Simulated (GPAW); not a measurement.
**How little is enough? Convergence of the optics of AlAs**

Numerical settings are varied one series at a time, to find where the response of AlAs stops changing and what that costs.

Main program and level: GPAW 26.7.0; DFT, PBE, plane-wave PAW (GPAW data sets), scalar-relativistic, RPA, optical limit.

Most raw output is cut from this account.

### Step 1. The structure

The structure is cubic, space group F-43m (No. 216). Conventional cell: a = 5.661 Å, b = 5.661 Å, c = 5.661 Å, α = 90.00°, β = 90.00°, γ = 90.00°. Nearest to As lie 4 Al at 2.45 Å. Nearest to Al lie 4 As at 2.45 Å. Farther neighbours are not listed.

Structure file:

```cif
data_structure
_symmetry_space_group_name_H-M 'F-43m'
_symmetry_Int_Tables_number 216
_cell_length_a 5.6608
_cell_length_b 5.6608
_cell_length_c 5.6608
_cell_angle_alpha 90.000
_cell_angle_beta 90.000
_cell_angle_gamma 90.000
_cell_volume 181.40
loop_
_atom_site_label
_atom_site_type_symbol
_atom_site_symmetry_multiplicity
_atom_site_Wyckoff_symbol
_atom_site_fract_x
_atom_site_fract_y
_atom_site_fract_z
_atom_site_occupancy
As1 As 4 c 0.25000 0.25000 0.25000 1
Al1 Al 4 a 0.00000 0.00000 0.00000 1
```

### Step 2. Ground state

The self-consistent density comes first; it also tells whether there is a gap, which decides the occupations and the need for a Drude term.

gs.py reads:

```python
from ase import Atoms
from ase.dft.bandgap import bandgap
from gpaw import GPAW, PW, FermiDirac

atoms = Atoms(['As', 'Al'],
              cell=[[0.000000000000, 2.830400000000, 2.830400000000],
                    [2.830400000000, 0.000000000000, 2.830400000000],
                    [2.830400000000, 2.830400000000, 0.000000000000]],
              scaled_positions=[[0.750000000000, 0.750000000000, 0.750000000000],
                                [0.000000000000, 0.000000000000, 0.000000000000]],
              pbc=[True, True, True])
atoms.calc = GPAW(mode=PW(500), xc='PBE', kpts={'size': (7, 7, 7), 'gamma': True},
                  occupations=FermiDirac(0.05), maxiter=150, txt='gs.txt')
print('energy (eV)', atoms.get_potential_energy())
print('Fermi level (eV)', atoms.calc.get_fermi_level())
print('valence electrons', atoms.calc.get_number_of_electrons())
print('gap (eV)', bandgap(atoms.calc, output=None)[0])
print('direct gap (eV)', bandgap(atoms.calc, direct=True, output=None)[0])
atoms.calc.write('gs.gpw')
```

Launch:

```console
$ OMP_NUM_THREADS=1 python gs.py
```

The job ended after 4.9 s (1 thread of Arm Neoverse V1, shared host; peak memory 0.13 GiB).

There is a gap, 1.54 eV on this mesh (points off the mesh can give less), so no carriers' term is needed.

### Step 3. Bands for the response

At the fixed density, many empty bands are solved on the mesh of the response, since the spectrum sums over them.

nscf.py reads:

```python
from ase.dft.bandgap import bandgap
from gpaw import GPAW, FermiDirac

calc = GPAW('gs.gpw').fixed_density(kpts={'size': (11, 11, 11), 'gamma': True}, nbands=47, convergence={'bands': 41},
                                    occupations=FermiDirac(0.001), txt='nscf.txt')
print('gap (eV)', bandgap(calc, output=None)[0])
print('direct gap (eV)', bandgap(calc, direct=True, output=None)[0])
print('top band over the Fermi level (eV)', min(calc.get_eigenvalues(kpt=k)[40] for k in range(len(calc.get_ibz_k_points()))) - calc.get_fermi_level())
calc.write('full.gpw', mode='all')
```

Launch:

```console
$ OMP_NUM_THREADS=1 python nscf.py
```

Elapsed: 86 s, on 1 thread; peak memory 0.2 GiB.

### Step 4. Dielectric function, RPA

Transitions between filled and empty bands, summed over the zone, give the optical response, so mesh, band count and broadening shape it.

The induced potential is part of this response.

df.py reads:

```python
from gpaw.response.df import DielectricFunction

df = DielectricFunction('full.gpw', frequencies={'type': 'nonlinear', 'domega0': 0.03, 'omega2': 8},
                        ecut=60,
                        eta=0.15,
                        nbands=41,
                        txt='df.txt')
for direction in ['x']:
    df.get_dielectric_function(xc='RPA', direction=direction, filename=f'df_{direction}.csv')
```

Launch:

```console
$ OMP_NUM_THREADS=1 python df.py
```

It took 7.3 s on 1 thread; peak memory 0.27 GiB.

Values under the direct gap are tails of Lorentzian lines. Table of Im ε, E ∥ x by photon energy; read off at these points:

```
photon energy (eV)  Im ε, E ∥ x
              0.00            0
              0.50       0.0650
              1.00        0.147
              1.50        0.290
              2.00        0.963
              2.50         1.54
              3.00         6.74
              3.50         9.75
              4.00         16.3
              4.24         22.0
              4.50         16.7
              5.00         14.0
              5.50         12.3
              6.00         5.98
              6.50         5.42
              7.00         4.86
              7.50         3.49
              8.00         3.13
              8.50         2.13
              9.00         2.16
              9.50         1.57
             10.00         1.82
             10.50         1.13
             11.00         1.06
             11.50        0.680
             12.00        0.688
             12.50        0.489
             13.00        0.447
             13.50        0.350
             14.00        0.392
             14.50        0.332
```

The Im ε, E ∥ x has its highest peak at 4.24 eV. 

### Step 5. K-mesh of the sum at mesh points

A plain sum over mesh points converges slowly, because sharp features of the joint density of states are sampled at few places.

df.py, as its differences from that of step 4:

```diff
@@ -5,3 +5,3 @@
                         eta=0.15,
-                        nbands=41,
+                        nbands=28,
                         txt='df.txt')
```

Each run of this series follows a band step on its own mesh, and only the first axis is run.

```
k-mesh of the sum at mesh points  electronic dielectric constant ε∞, mean over x, y and z (by symmetry where fewer were run)  against the last (%)  curve against the last (%)  time  memory (GiB)
                           4×4×4                                                                                       14.05                +63.31                        74.4  11 s          0.26
                           6×6×6                                                                                       10.04                +16.73                        39.4  18 s          0.26
                           7×7×7                                                                                       9.339                 +8.55                        32.6  21 s          0.26
                        11×11×11                                                                                       8.604                 +0.00                         0.0  94 s          0.27
```

The curve's departure is the area between Im ε of a run and of the last, over the area under the last, as far as both reach. Times are for 1 thread of Arm Neoverse V1, shared host, the bands' step included.

The Im ε has structure finer than the step of the table below, so its rows give means over 0.25 eV, whole bins alone (the curve runs from 0 to 15.0 eV). Peaks (eV: height): 4×4×4 2.095: 12.2, 3.098: 40.1, 4.290: 47.9, 5.515: 18.3; 7×7×7 3.058: 16.4, 4.156: 31.5, 5.515: 11.0; 11×11×11 4.245: 22.1.

The runs together. Im ε against photon energy; means over each step:

```
photon energy (eV)   4×4×4   7×7×7  11×11×11
              0.25  0.0886  0.0406    0.0317
              0.50   0.186  0.0841    0.0651
              0.75   0.306   0.135     0.103
              1.00   0.472   0.199     0.148
              1.25   0.736   0.290     0.207
              1.50    1.27   0.448     0.293
              1.75    2.94   0.862     0.465
              2.00    9.43    2.25     0.927
              2.25    7.16    1.92      1.03
              2.50    4.79    1.97      1.63
              2.75    10.1    4.77      3.64
              3.00    30.5    13.7      6.45
              3.25    26.3    8.60      6.93
              3.50    11.9    5.98      9.41
              3.75    12.4    11.6      12.0
              4.00    21.3    23.7      16.4
              4.25    42.7    29.0      21.1
              4.50    28.4    13.7      16.7
              4.75    9.74    7.79      12.9
              5.00    7.95    6.83      13.7
              5.25    10.5    6.62      12.2
              5.50    16.3    10.2      11.8
              5.75    8.54    8.87      7.81
              6.00    3.35    8.67      6.11
              6.25    2.12    8.53      6.30
              6.50    1.80    7.20      5.46
              6.75    2.88    6.91      4.55
              7.00    2.28    5.35      4.79
              7.25    1.15    4.30      4.17
              7.50    1.25    3.65      3.53
              7.75    1.69    2.75      3.61
              8.00    2.18    2.08      3.13
              8.25    1.63    1.52      2.33
              8.50    2.21    1.70      2.11
              8.75    3.63    1.97      2.14
              9.00    4.55    2.35      2.17
              9.25    4.91    2.47      2.01
              9.50    2.95    1.89      1.59
              9.75    2.64    1.42      1.58
             10.00    1.78    1.33      1.76
             10.25    1.61    1.54      1.33
             10.50    1.38    1.24      1.11
             10.75    1.04    1.17     0.972
             11.00   0.610   0.906      1.04
             11.25   0.579   0.950     0.942
             11.50   0.866   0.803     0.698
             11.75   0.880   0.685     0.683
             12.00   0.550   0.709     0.684
             12.25   0.538   0.624     0.601
             12.50   0.395   0.623     0.498
             12.75   0.373   0.483     0.467
             13.00   0.606   0.460     0.443
             13.25   0.692   0.398     0.380
             13.50   0.322   0.333     0.355
             13.75   0.210   0.291     0.369
             14.00   0.199   0.278     0.392
             14.25   0.144   0.361     0.372
             14.50   0.171   0.365     0.341
             14.75   0.312   0.274     0.365
```

The last two runs still differ by 8.6 %, so the k-mesh of the sum at mesh points isn't converged to 1 % within this series. The curve still moves by 33 % between the last two runs.

### Step 6. Number of bands

Each empty band adds transitions at higher energy and a little to the static response.

df.py, as its differences from that of step 5:

```diff
@@ -5,3 +5,3 @@
                         eta=0.15,
-                        nbands=28,
+                        nbands=7,
                         txt='df.txt')
```

The other runs of the series differ from it in this setting alone.

```
number of bands  electronic dielectric constant ε∞, mean over x, y and z (by symmetry where fewer were run)  against the last (%)  main peak (eV)  time  memory (GiB)
        7 bands                                                                                       8.372                 -2.69            4.28  89 s          0.25
       10 bands                                                                                        8.53                 -0.85            4.27  90 s          0.25
       15 bands                                                                                        8.56                 -0.51            4.27  91 s          0.26
       26 bands                                                                                       8.591                 -0.14            4.27  92 s          0.27
       41 bands                                                                                       8.604                 +0.00            4.27  94 s          0.27
```

Times are for 1 thread of Arm Neoverse V1, shared host, the bands' step included.

The runs together. Table of Im ε by photon energy; read off at these points:

```
photon energy (eV)  7 bands  15 bands  41 bands
              0.00        0         0         0
              0.20   0.0248    0.0250    0.0252
              0.40   0.0505    0.0508    0.0513
              0.60   0.0782    0.0787    0.0793
              0.80    0.109     0.110     0.111
              1.00    0.145     0.146     0.147
              1.20    0.190     0.191     0.192
              1.40    0.248     0.250     0.252
              1.60    0.335     0.337     0.340
              1.80    0.503     0.505     0.509
              2.00    0.954     0.958     0.963
              2.20    0.993     0.997      1.00
              2.40     1.16      1.17      1.18
              2.60     2.22      2.23      2.25
              2.80     3.95      3.97      4.00
              3.00     6.65      6.69      6.74
              3.20     6.85      6.88      6.93
              3.40     7.57      7.64      7.72
              3.60     10.4      10.5      10.6
              3.80     12.3      12.5      12.7
              4.00     15.7      16.0      16.3
              4.20     20.6      21.0      21.3
              4.24     21.3      21.7      22.0
              4.29     21.6      21.8      22.0
              4.40     19.5      19.5      19.6
              4.60     13.5      13.7      13.8
```

From 10 bands on, the result stays within 1 % of the last run, at 96 % of its time.

### Step 7. Local-field cutoff

This series holds local fields. The dielectric matrix grows with this cutoff, and its cost grows faster.

df.py reads:

```python
from gpaw.response.df import DielectricFunction

df = DielectricFunction('full.gpw', frequencies={'type': 'nonlinear', 'domega0': 0.03, 'omega2': 8},
                        ecut=10,
                        eta=0.15,
                        nbands=41,
                        txt='df.txt')
for direction in ['x']:
    df.get_dielectric_function(xc='RPA', direction=direction, filename=f'df_{direction}.csv')
```

The other runs of the series differ from it in this setting alone.

```
local-field cutoff  electronic dielectric constant ε∞, mean over x, y and z (by symmetry where fewer were run)  against the last (%)  main peak (eV)  curve against the last (%)     time  memory (GiB)
             10 eV                                                                                       9.862                +14.79            4.22                        17.4     93 s           0.2
             20 eV                                                                                       8.956                 +4.25            4.24                         6.7     93 s           0.2
             40 eV                                                                                       8.818                 +2.63            4.25                         3.7     93 s          0.21
             60 eV                                                                                       8.604                 +0.14            4.27                         0.2     94 s          0.27
            100 eV                                                                                       8.592                 +0.00            4.27                         0.0     96 s          0.48
            150 eV                                                                                       8.591                 +0.00            4.27                         0.0  1.7 min          0.82
```

Times are for 1 thread of Arm Neoverse V1, shared host, the bands' step included.

The runs together. Table of Im ε by photon energy; read off at these points:

```
photon energy (eV)   10 eV   60 eV  150 eV
              0.00       0       0       0
              0.50  0.0781  0.0650  0.0648
              1.00   0.177   0.147   0.147
              1.50   0.345   0.290   0.290
              2.00    1.08   0.963   0.961
              2.50    1.83    1.54    1.54
              3.00    7.99    6.74    6.72
              3.50    12.3    9.75    9.71
              4.00    21.9    16.3    16.2
              4.20    27.9    21.3    21.2
              4.24    27.9    22.0    21.9
              4.50    18.7    16.7    16.7
              5.00    16.7    14.0    13.9
              5.50    13.0    12.3    12.3
              6.00    6.72    5.98    5.98
              6.50    5.51    5.42    5.42
              7.00    5.13    4.86    4.86
              7.50    3.58    3.49    3.49
              8.00    2.71    3.13    3.13
              8.50    2.10    2.13    2.13
              9.00    2.02    2.16    2.16
              9.50    1.37    1.57    1.57
             10.00    1.41    1.82    1.82
             10.50   0.876    1.13    1.13
             11.00   0.862    1.06    1.06
             11.50   0.526   0.680   0.681
             12.00   0.555   0.688   0.689
             12.50   0.394   0.489   0.490
             13.00   0.377   0.447   0.448
             13.50   0.335   0.350   0.351
             14.00   0.389   0.392   0.392
             14.50   0.330   0.332   0.333
```

From 60 eV on, the result stays within 1 % of the last run, at 94 % of its time. The whole curve is within 5 % from 40 eV on. The first run holds no local fields at all, since the cutoff lies under the shortest reciprocal vector.

### Step 8. Results

```json
{
  "k-mesh of the sum at mesh points": "not converged (8.604, 94 s)",
  "number of bands": "10 bands (8.530, 90 s)",
  "local-field cutoff": "60 eV (8.604, 94 s)"
}
```

Settings that hold the static response within 1 %: local-field cutoff: 60 eV; number of bands: 10 bands. Not converged here: k-mesh of the sum at mesh points. The static response is most sensitive to the k-mesh of the sum at mesh points, where the cheapest run is off by 63.3 %. For the whole curve within 5 %: local-field cutoff: 40 eV. Converging each setting alone doesn't prove that they hold together. Convergence concerns the numerics only. Excitons and phonon-assisted transitions are missing; PBE gaps are as a rule too small, which pulls the onset down and ε∞ up. The sum runs over mesh points, so small or evenly spaced maxima can still be ripples of the mesh.

[Machine, clock and banner lines and Python warnings are left out of the logs.]

[Logs are printed without paths, hosts, clocks, repeated set-up lines and the standing remarks that a program may print on its own settings, such as how far it seeks lower states.]

[Hosts, paths, dates, database ids (printed as entryN), source tags and the programs' standing remarks are cut or masked in the printed files.]
